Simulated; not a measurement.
# AlN (P6_3mc): Ge_Al, q = +1, part 2 of 2

How does the lattice of AlN (P6_3mc) respond to Ge_Al at charge +1, and which states lie at the filling edge? The model is a cell of 72 host atoms with 1 Al taken out and 1 Ge put in.

Plane-wave PAW DFT, r2SCAN; relaxation and single points of a defect supercell at fixed charge in a uniform background.

So far: Starting point; Geometry, r2SCAN.

### 3. Single point

Level of this step: plane-wave PAW DFT, r2SCAN; single point of a charged defect supercell on the structure relaxed with r2SCAN; PAW set soft_1.

Defect states can disperse in a cell of this size, so the energy is taken again at a 2×2×2 shifted mesh, on the relaxed structure. This run also reports how far each state near the gap is spread.

The sampling is now a 2×2×2 shifted mesh.

File qp1.point/input.yaml:

```yaml
crystal:
  checkpoint: "../qp1.relax.run"
  host: checkpoint
total_charge: 1
basis:
  ecutwfc: 500
  xc_grid: 2
hamiltonian:
  xc: r2scan
  pseudopotentials: { kind: paw, paw: { folder: soft_1 } }
kpoints:
  mp_grid: { grid: [2, 2, 2], shift: [0.5, 0.5, 0.5] }
scf:
  occupations: { method: fermi_dirac, width: 0.01 }
  max_iter: 60
output:
  forces: true
  eigenvalues: true
  charged_corrections:
    epsilon: [4.49, 4.49, 4.72]
    static_epsilon: [8.15, 8.15, 9.65]
    defect_position: [0.444444, 0.555556, 0.499602]
  eigenstates: { localisation: true }
  populations: true
  band_densities: [{ bands: [v1, v1] }, { bands: [c1, c1] }]
  write_density: true
  write_potential: true
  volumetric_format: npy
  elf: true
checkpoint:
  read: "../qp1.relax.run"
  write: "../qp1.point.run"
  compress: false
  write_wavefunctions: false
  write_every: 100000
```

Started as:

```console
dft run input.yaml --threads 4 --pin off --max-ram 7536MiB --backend cpu --events-out ev --progress --plain --runs-dir out
```

Numbers of over 12 decimals in the logs are rounded to 6 here.

The log of the run:

```text
[...]
crystal.checkpoint: the structure is that of <dir>, a `relax` run, at its step 5: its result, under r2scan at a charge of 1 e; 72 atoms read, 0 with a starting moment; crystal.structure_sha256 for this input is
[...]
Crystal: 72 atoms, lattice volume = 748.907 Å³
Basis set: ecut = 500 eV, 18913 PW (Γ), exchange–correlation on 144×144×150 points (8 copies of the dense FFT grid, shifted against one another)
Bands: 221, of which v1, the nominal top of the filled ones, is band 149 counted from 1 (148 counted from 0)
Symmetry: 1 space group operations
[...]
k-points: 4 of 8 (time reversal used)
[...]
SCF iter   6: F=-37194.435262 eV  HF=-37194.435262 eV  |F-HF|=1.53e-8  |Δ(HF+E_count)|=   6.85e-7  Δρ=3.06e-6  dr2=4.80e-8  dr2_τ=5.15e-9  ethr=3.36e-11  ⟨swp⟩=12.0  Hψ=6101  notcnv=0
SCF 1 converged in 6 iterations: F = -37194.435262 eV  dr2 = 4.80e-8
[...]
SCF converged after 6 iterations
Free energy (F): -37194.435262 eV
[...]
Internal energy: -37194.435262 eV  (E = F + TS)
E sigma→0 (E₀):  -37194.435262 eV
Fermi energy:    9.539894 eV
[...]
--- Forces (eV/Å), atoms counted from 1 ---
  atom   1  Al     0.02875947    -0.01659896    -0.01973846
  atom   2  Al    -0.04003420     0.00928178    -0.02895436
  [... 8 atoms left out ...]
  atom  11  N      0.05243870     0.01537217     0.01403222
  [... 1 atom left out ...]
  atom  13  Al     0.01923130    -0.01973487    -0.01952735
  [... 20 atoms left out ...]
  atom  34  Ge    -0.01123235     0.00804191     0.00222316
  atom  35  N      0.02469907    -0.01664136     0.01455987
  atom  36  N     -0.03865142     0.02242202     0.01141667
  atom  37  Al     0.03089503    -0.01941261    -0.01827807
  [... 2 atoms left out ...]
  atom  40  N     -0.03655079     0.02312048    -0.00206118
  atom  41  Al     0.02647142    -0.01900078    -0.01528099
  [... 1 atom left out ...]
  atom  43  N      0.01185787    -0.05337026     0.01439095
  [... 1 atom left out ...]
  atom  45  Al     0.02530751    -0.00753219    -0.01874860
  [... 27 atoms left out ...]
  max |Σ_I F_I| component: 3.21e-2 eV/Å
[...]
F Makov-Payne    = n/a  (the rows are of the electrons' constant alone; dft place-levels tells what screens the charge)
[...]
--- Band table (eV) ---
[...]
[... further k-points left out ...]
--- Löwdin populations: 72 sites ---
  site symbol       q [e]
     0     Al      1.8551
     1     Al      1.8559
  [... 8 atoms left out ...]
    10      N      5.9516
  [... 1 atom left out ...]
    12     Al      1.8564
  [... 20 atoms left out ...]
    33     Ge     12.8112
    34      N      5.9514
    35      N      6.0687
    36     Al      1.8565
  [... 2 atoms left out ...]
    39      N      5.9577
    40     Al      1.8554
  [... 1 atom left out ...]
    42      N      5.9516
  [... 1 atom left out ...]
    44     Al      1.8564
  [... 27 atoms left out ...]
  spilling = 0.008029 (of n_electrons = 298.000000)
--- Band densities, each state counted as filled ---
  window                                       electrons  max residual (eV)  cut levels
  bands: [v1, v1]                               2.000000             2.8e-9           0
  bands: [c1, c1]                               2.000000             1.7e-4           0
```

It took 83 s on 4 threads of Arm Neoverse V1, shared host; peak memory 4 GiB; 5.2 min of CPU time.

Under r2SCAN at a 2×2×2 shifted mesh the largest force component on this structure is 0.05 eV/Å.

From eigenstates.tsv, first k-point; energies on the run's zero. The participation number counts the atoms that a state is spread over, of 72; bands count from 0.

```tsv
spin	band	energy (eV)	occupation	participation	largest share on	share
both	143	6.471	2.00	40.2	N55	0.05
both	144	6.484	2.00	39.6	N39	0.05
both	145	6.643	2.00	41.0	N36	0.05
both	146	6.673	2.00	40.9	N23	0.04
both	147	6.714	2.00	36.7	N52	0.05
both	148	6.821	2.00	42.5	N20	0.04
both	149	12.559	0.00	18.8	Ge34	0.16
both	150	12.928	0.00	57.0	Ge34	0.05
both	151	12.987	0.00	54.2	Ge34	0.05
both	152	13.199	0.00	57.9	Ge34	0.05
both	153	13.255	0.00	66.3	Al49	0.03
```

Under r2SCAN at the first k-point of a 2×2×2 shifted mesh, the highest filled state is spread over 42 of 72 atoms, and the lowest empty one, 5.74 eV above it, is spread over 19 of 72 atoms.

Valence electrons by atom (Löwdin), nearest atoms first, with the excess over far atoms of the same element, which can also hold differences between inequivalent host sites (the log counts sites from 0):

```tsv
atom	distance from the centre (Å)	electrons	excess
Ge34	0.00	12.811	-
N35	1.87	5.951	-0.111
N43	1.87	5.952	-0.111
N11	1.87	5.952	-0.111
N40	1.88	5.958	-0.105
N36	3.08	6.069	0.006
Al45	3.09	1.856	0.000
Al13	3.09	1.856	0.000
```

Smooth density of the highest filled band in the ac plane at fractional y = 0.556, through the centre, with atoms of Al and N and Ge within 0.45 Å of it.

Ten steps, logarithmic in the rise over the least value, from '0' (0.00 × 1e-2 Å⁻³) to '9' (4.48 × 1e-2 Å⁻³), each cell a mean:
```
21001333320001333210012343
11001233210001232210012332
21000233210001222110002333
10000012210000122100000232
12443100001211000124432011
35786410124553101257864201
36997420135775201358985311
25896310135765200257975200
36897410025664200258985200
24675310013432000146763100
12333100001210000023431111
21000122211320122100002333
21000222210220122110002333
10000122110000122100001232
21000122210000122100001233
10110011100000011001100222
13443200012322000134432111
35786420135664211357874211
36997420136875311358985311
36897310136875300258975200
36897410135775200258985200
24675310024553100146763100
12332111111221011123431121
21000233220001222210002343
```
Columns run along a (9.3 Å), rows up along c (10.0 Å). Atoms in or near the plane, at fractional coordinates: Al at (0.11, 0.50), N at (0.11, 0.19), Al at (0.11, 0.00), N at (0.11, 0.69), Ge at (0.44, 0.50), N at (0.44, 0.19), Al at (0.44, 0.00), N at (0.44, 0.69), Al at (0.78, 0.50), N at (0.78, 0.19), Al at (0.78, 0.00), N at (0.78, 0.69).

Smooth density of the lowest empty band in the ac plane at fractional y = 0.556, through the centre, with atoms of Al and N and Ge within 0.45 Å of it.

Values in Å⁻³, 13 rows by 16 columns, each cell a mean:
```
 0.00  0.00  0.00  0.00  0.00  0.00  0.00  0.00  0.00  0.00  0.00  0.00  0.00  0.00  0.00  0.00
 0.00  0.00  0.00  0.00  0.00  0.00  0.01  0.01  0.01  0.00  0.00  0.00  0.00  0.00  0.00  0.00
 0.00  0.00  0.00  0.00  0.01  0.01  0.02  0.02  0.01  0.01  0.00  0.00  0.00  0.00  0.00  0.00
 0.00  0.00  0.00  0.00  0.00  0.00  0.02  0.03  0.01  0.00  0.00  0.00  0.01  0.00  0.00  0.00
 0.00  0.00  0.01  0.00  0.00  0.00  0.06  0.13  0.02  0.00  0.00  0.00  0.01  0.00  0.00  0.00
 0.00  0.00  0.00  0.00  0.00  0.02  0.04  0.03  0.04  0.01  0.00  0.00  0.00  0.00  0.00  0.00
 0.00  0.00  0.00  0.00  0.00  0.02  0.02 -0.10  0.05  0.01  0.00  0.00  0.00  0.00  0.00  0.00
 0.00  0.00  0.00  0.00  0.00  0.00  0.05  0.07  0.02  0.00  0.00  0.00  0.00  0.00  0.00  0.00
 0.00  0.00  0.00  0.00  0.00  0.00  0.01  0.01  0.00  0.00  0.00  0.00  0.00  0.00  0.00  0.00
 0.00  0.00  0.00  0.00  0.00  0.00  0.00  0.00  0.00  0.00  0.00  0.00  0.01  0.00  0.00  0.00
 0.00  0.01  0.01  0.00  0.00  0.00  0.00  0.00  0.00  0.00  0.00  0.00  0.01  0.00  0.00  0.00
 0.00  0.00  0.00  0.00  0.00  0.00  0.00  0.00  0.00  0.00  0.00  0.00  0.00  0.00  0.00  0.00
 0.00  0.00  0.00  0.00  0.00  0.00  0.00  0.00  0.00  0.00  0.00  0.00  0.00  0.00  0.00  0.00
```
Columns run along a (9.3 Å), rows up along c (10.0 Å). Atoms in or near the plane, at fractional coordinates: Al at (0.11, 0.50), N at (0.11, 0.19), Al at (0.11, 0.00), N at (0.11, 0.69), Ge at (0.44, 0.50), N at (0.44, 0.19), Al at (0.44, 0.00), N at (0.44, 0.69), Al at (0.78, 0.50), N at (0.78, 0.19), Al at (0.78, 0.00), N at (0.78, 0.69).

Electrostatic potential energy in the ac plane at fractional y = 0.556, through the centre, with atoms of Al and N and Ge within 0.45 Å of it. With pseudopotentials it is smooth inside the atoms' cores, unlike the true potential.

Ten even steps from '_' (-35 eV) to '@' (11 eV), each cell a mean:
```
##**%%@@####@@@@@@####@@%%**##@@@@%%**%%@@%%**%%@@@@
@@##******%%@@@@@@%%******##@@@@@@@@%%******%%@@@@@@
@@@@%%%%@@@@@@@@@@@@@@%%%%@@@@@@@@@@@@%%%%%%@@@@@@@@
@@@@@@@@@@@@@@@@@@@@@@@@@@@@@@@@@@@@@@@@@@@@@@@@@@@@
@@@@@@@@@@@@%%%%%%@@@@@@@@@@@@%%%%%%@@@@@@@@@@%%%%%%
%%@@####%%@@######@@%%####@@%%####%%@@%%##%%@@%%####
%%**..__==%%%%##%%%%==__..**%%%%##%%##::__::##%%####
@@++____::%%@@@@@@%%::____++@@@@@@@@##..__..##@@@@@@
@@%%==--##@@@@@@@@@@**--==##@@@@@@@@@@++--++@@@@@@@@
@@%%####%%@@@@@@@@@@##****%%@@@@@@@@@@######@@@@@@@@
%%**####**##@@@@@@##======++%%@@@@@@##**##****%%@@@@
####@@@@##**@@@@%%++==++++==**@@@@%%**%%@@@@**%%@@@@
##**%%@@**##@@@@%%**==++++==##@@@@%%**##@@%%**%%@@@@
@@##******%%@@@@@@%%++==++**%%@@@@@@%%******%%@@@@@@
@@@@%%%%@@@@@@@@@@@@%%%%%%@@@@@@@@@@@@%%%%%%@@@@@@@@
@@@@@@@@@@@@@@@@@@@@@@@@@@@@@@@@@@@@@@@@@@@@@@@@@@@@
@@@@@@@@@@@@%%%%%%@@@@@@@@@@@@%%%%%%@@@@@@@@@@%%%%%%
%%@@####%%@@######@@%%####@@%%####%%@@%%**%%@@%%####
%%**..__==%%%%##%%%%==__..**%%####%%##::__::##%%####
@@++____::%%@@%%@@%%::____++@@@@%%@@##..__..##@@@@@@
@@%%====##@@@@@@@@@@##====%%@@@@@@@@@@++--++@@@@@@@@
@@%%####%%@@@@@@@@@@%%####%%@@@@@@@@@@######@@@@@@@@
%%**####**##@@@@@@##**####**%%@@@@@@##**##**##@@@@@@
##**@@@@##**@@@@@@**##@@@@**##@@@@%%**%%@@%%**%%@@@@
```
Columns run along a (9.3 Å; values clipped at the 3rd and 97th percentile), rows up along c (10.0 Å). Atoms in or near the plane, at fractional coordinates: Al at (0.11, 0.50), N at (0.11, 0.19), Al at (0.11, 0.00), N at (0.11, 0.69), Ge at (0.44, 0.50), N at (0.44, 0.19), Al at (0.44, 0.00), N at (0.44, 0.69), Al at (0.78, 0.50), N at (0.78, 0.19), Al at (0.78, 0.00), N at (0.78, 0.69).

From the caveats of place-levels on the r2SCAN run of this state at a 2×2×2 shifted mesh, each cut to its opening words:

- charge +1: it parts from the run at its places by a charge that spreads by about 1.9 Å along one vector (1.4 Å or more is wide), by its potential at epsilon [4.49, 4.49, [...]

### 4. Summary of results

```yaml
charge: +1
total_moment: none, the run has no spin polarisation
energy_gained_in_the_first_finished_relaxation_of_this_state_as_set_up: 2.38 eV, from the randomly displaced start
largest_displacement_from_the_ideal_sites: 0.03 Å
neighbours_of_ge34: N 1.87, N 1.87, N 1.87, N 1.88, N 3.08, Al 3.09, Al 3.09, Al 3.09, Al 3.10, Al 3.10, Al 3.10, Al 3.13, Al 3.13, Al 3.13 Å
move_of_ge34_off_its_site: 0.01 Å
highest_filled_state_at_the_first_k_point: spread over 42 of 72 atoms
lowest_empty_state_at_the_first_k_point: 5.74 eV above it, spread over 19 of 72 atoms
```

At charge +1 the cell relaxes by 2.38 eV from its start (a figure that depends in part on that start) in its first finished relaxation; after the last one (r2SCAN) atoms stand up to 0.03 Å from the ideal sites; at the first k-point the highest filled state is spread over 42 of 72 atoms and the lowest empty one lies 5.74 eV above it. place-levels (r2SCAN) holds charge +1 at 0 μB, and puts (+1/0) at 4.57 eV (no change of the lowest state) above the valence top, with a gap of 4.88 eV. The energy fell by 2.380 eV from the randomly displaced start; against the sites as typed, Al41 ends farthest off, by 0.03 Å, once the mean shift is taken out. Against a neutral run at the same places, place-levels reads the difference in charge as wide (1.90 Å where it is widest against the cell, wide from 1.40 Å); the carrier so read can be that of either run. What this leaves open: r2SCAN makes the gap too small and tends to spread out bound carriers.

[Logs are printed without paths, hosts, clocks, repeated set-up lines and the standing remarks that a program may print on its own settings, such as how far it seeks lower states.]

[Hosts, paths, dates, database ids (printed as entryN), source tags and the programs' standing remarks are cut or masked in the printed files.]

[A defect's name tells the site on which it was built; relaxed atoms can leave that site.]

[For some hosts the program warned that the k-mesh of the response run may be too coarse for force constants and the static dielectric constant; such warnings are not shown here.]
